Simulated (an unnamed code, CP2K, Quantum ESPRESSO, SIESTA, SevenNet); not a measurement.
# Amorphous ZrO2 at 4.68 g/cm³ (84 atoms): one relaxed cell, several methods

Aim: relax amorphous ZrO2 at 4.68 g/cm³ (84 atoms), then compare forces, pressure and levels from several programs at that geometry.

These are calculated values.

### 1. The structure

The cell holds 84 atoms (28 Zr and 56 O), with edges of 10.70, 10.70 and 10.70 Å. Recipe: 84 atoms (28 Zr, 56 O) placed at random at 4.68 g/cm³, melted at 5000 K for 10 ps at fixed volume with the Morse and Coulomb pair potential with partial charges (Pedone, Malavasi, Menziani, Cormack and Segre, J. Phys. Chem. B 110, 11780 (2006)). Quenched from 5000 K to 300 K at 50 K/ps and fixed volume, held 5 ps, then minimised at fixed cell. Then the atoms were relaxed with SevenNet l3i5 in the fixed cell. Then the atoms were relaxed with CP2K double zeta, PBE.

### 2. The relaxation

CP2K double zeta (DZVP-MOLOPT-SR, GTH-PBE potentials, 480 Ry; k-points Γ) took 20 geometry steps and reached its thresholds. It started from the geometry that SevenNet l3i5 had relaxed.

```
                                 before           after
      energy (meV/atom)               0            -3.9
Zr-O bonds under 2.82 Å  165 at 2.161 Å  165 at 2.156 Å
```

Atoms moved by 0.03 Å r.m.s. and 0.09 Å at most, with the common shift taken off.

### 3. Local order after relaxation

Density 4.68 g/cm³, 14.57 Å³ an atom.

Pair distribution functions g(r), in bins of 0.1 Å:

```
r (Å)  total   O-O  O-Zr  Zr-Zr
 1.85   0.00  0.00  0.00   0.00
 1.95   0.72  0.00  1.62   0.00
 2.05   3.20  0.00  7.21   0.00
 2.15   3.49  0.00  7.84   0.00
 2.25   1.48  0.00  3.33   0.00
 2.35   0.60  0.00  1.36   0.00
 2.45   0.37  0.00  0.83   0.00
 2.55   0.51  1.14  0.00   0.00
 2.65   0.74  1.58  0.09   0.00
 2.75   1.17  2.64  0.00   0.00
 2.85   0.95  2.07  0.08   0.00
 2.95   1.27  2.85  0.00   0.00
 3.05   0.89  1.88  0.07   0.26
 3.15   1.31  2.70  0.19   0.25
 3.25   0.65  0.94  0.41   0.46
 3.35   0.86  0.94  0.28   2.87
 3.45   0.91  1.15  0.26   2.51
 3.55   0.83  0.89  0.44   2.17
 3.65   0.98  0.84  0.80   2.23
 3.75   1.08  0.53  1.19   2.82
 3.85   1.10  0.71  0.96   3.19
 3.95   1.05  0.64  1.08   2.57
 4.05   1.08  0.64  1.33   1.81
 4.15   1.06  1.08  1.01   1.15
 4.25   1.15  1.24  1.27   0.28
 4.35   0.91  0.72  1.22   0.40
 4.45   0.86  0.60  1.29   0.25
 4.55   0.97  0.75  1.41   0.12
 4.65   0.91  0.49  1.41   0.58
 4.75   0.96  0.55  1.46   0.55
 4.85   0.99  0.53  1.53   0.63
 4.95   0.92  0.73  1.07   1.11
 5.05   1.06  0.90  1.39   0.39
 5.15   1.08  1.29  1.01   0.56
 5.25   1.06  1.22  1.08   0.36
```

Bonds by pair of elements; cutoffs follow the first minimum of g(r), held within bounds set by covalent radii, and pairs that aren't listed don't count as bonded:

```
pair A-B  cutoff (Å)  bonds  mean length (Å)  spread (Å)  shortest (Å)  B about A  A about B
    O-Zr        2.82    165             2.16       0.124          1.92       2.95       5.89
```

How many atoms have how many bonded neighbours:

```
element  mean   2   3  4  5   6  7
      O  2.95  10  39  7  0   0  0
     Zr  5.89   0   0  1  4  20  3
```

Bond angles (no mean is given where the spread exceeds 20°):

```
  angle  count  mean (°)  spread (°)
 O-Zr-O    409         -           -
Zr-O-Zr    169       117        17.2
```

Bond length by coordination (bonds to H left out):

```
element  coordination  atoms  mean bond length (Å)
      O             2     10                  2.00
      O             3     39                  2.15
      O             4      7                  2.29
     Zr             4      1                  1.99
     Zr             5      4                  2.09
     Zr             6     20                  2.16
     Zr             7      3                  2.23
```

First main peaks of g(r), for some of the pairs, lie near 2.1 Å (O-Zr). Counting bonds as in the table, 70 % of O atoms have 3 and 71 % of Zr atoms have 6 bonded neighbours. Bonds at O atoms with 2 neighbours average 2.00 Å, against 2.29 Å at those with 4.

### 4. The plane-wave reference

Quantum ESPRESSO 7.5: Kohn-Sham DFT, PBE, SSSP efficiency 1.3.0 pseudopotentials, plane waves. Its input for the relaxed cell:

```
&control
  calculation = 'scf'
  pseudo_dir = './pseudo'
  outdir = './tmp'
  disk_io = 'none'
  tprnfor = .true.
  tstress = .true.
/
&system
  ibrav = 0
  nat = 84
  ntyp = 2
  ecutwfc = 60
  ecutrho = 480
  nosym = .true.
  occupations = 'smearing'
  smearing = 'fd'
  degauss = 0.003675
/
&electrons
  conv_thr = 4.2e-07
  electron_maxstep = 100
  mixing_beta = 0.4
  mixing_mode = 'plain'
  diagonalization = 'david'
/
ATOMIC_SPECIES
Zr 91.224 Zr.upf
O 15.999 O.upf
CELL_PARAMETERS angstrom
10.69750 0.00000 0.00000
0.00000 10.69750 0.00000
0.00000 0.00000 10.69750
ATOMIC_POSITIONS crystal
Zr 0.63688 0.83540 0.21449
Zr 0.32591 0.21025 0.33913
Zr 0.17952 0.43619 0.13683
[... 79 atom lines left out ...]
O 0.48662 0.54070 0.69349
O 0.42297 0.58437 0.18084
K_POINTS gamma
```

Elapsed: 1.9 min, on 8 MPI ranks of Arm Neoverse V2, shared host; peak memory 4.5 GiB.

### 5. Side by side

CPU times are from a shared host and are rough.

```
                level                    basis or training data  k-points  own r.m.s. force (meV/Å)  difference from the reference (meV/Å)  pressure (GPa)  Kohn-Sham gap (eV)  CPU time  memory (GiB)
              QE, PBE   plane waves, SSSP efficiency, 60/480 Ry         Γ                        61                                      -           -6.41                3.62    15 min           4.5
CP2K triple zeta, PBE     TZV2P-UZH, GTH-PBE potentials, 600 Ry         Γ                        80                                     55           -4.61                3.69         -             -
      SIESTA DZP, PBE  DZP orbitals, shift 0.01 Ry, mesh 400 Ry         Γ                       145                                    138           -4.39                3.38         -             -
        SevenNet l3i5        trained on PBE(+U) plane-wave data         -                       149                                    136           -2.42                   -         -             -
```

The gap is the spacing of the highest filled and lowest empty Kohn-Sham level on the mesh; a dash marks partly filled levels, a spacing under 0.15 eV or a method without such levels.

### 6. Outcome

Relaxation in the fixed cell lowers the energy by 4 meV/atom at its own level and moves atoms by up to 0.09 Å. The reference finds an r.m.s. force of 61 meV/Å there and a pressure of -6.41 GPa, at a geometry that CP2K double zeta made. Forces differ from the reference's by 55 meV/Å (CP2K triple zeta, PBE), 136 meV/Å (SevenNet l3i5) and 138 meV/Å (SIESTA DZP, PBE).

CP2K double zeta is at its own minimum here, so the reference's force is itself a measure of how the two differ. Pressures lie +4.0 GPa (SevenNet l3i5), +1.8 GPa (CP2K triple zeta, PBE) and +2.0 GPa (SIESTA DZP, PBE) from the reference's. The highest filled and lowest empty levels lie 3.62 eV apart in the reference, against 3.69 eV in CP2K triple zeta, PBE and 3.38 eV in SIESTA DZP, PBE. Counting bonds as in the table, 70 % of O atoms have 3 and 71 % of Zr atoms have 6 bonded neighbours.

Caveats: The density was set by the recipe and held. One sample of a disordered cell; defect or tail levels can set the gap. Gaps are read on the mesh, which holds the band edges only if they fold onto it, and semilocal functionals tend to put them under measured ones. The quench rate of 50 K/ps is many orders above laboratory rates, so the cell is likely richer in defects and strain than a real sample. The reference samples only Γ, in a cell whose shortest periodic width is 11 Å. The plane-wave runs aren't exact: their cutoffs and mesh weren't converged further here. SIESTA's automatically made basis is far from complete, and its potentials were converted by us (checked for H, C, O, Si, Ge and Ca alone). Where levels are smeared, the DFT runs use Fermi–Dirac occupations at 580 K (0.05 eV), and energies are free energies.

[Logs are printed without paths, hosts, clocks, repeated set-up lines and the standing remarks that a program may print on its own settings, such as how far it seeks lower states.]

[Hosts, paths, dates, database ids (printed as entryN), source tags and the programs' standing remarks are cut or masked in the printed files.]
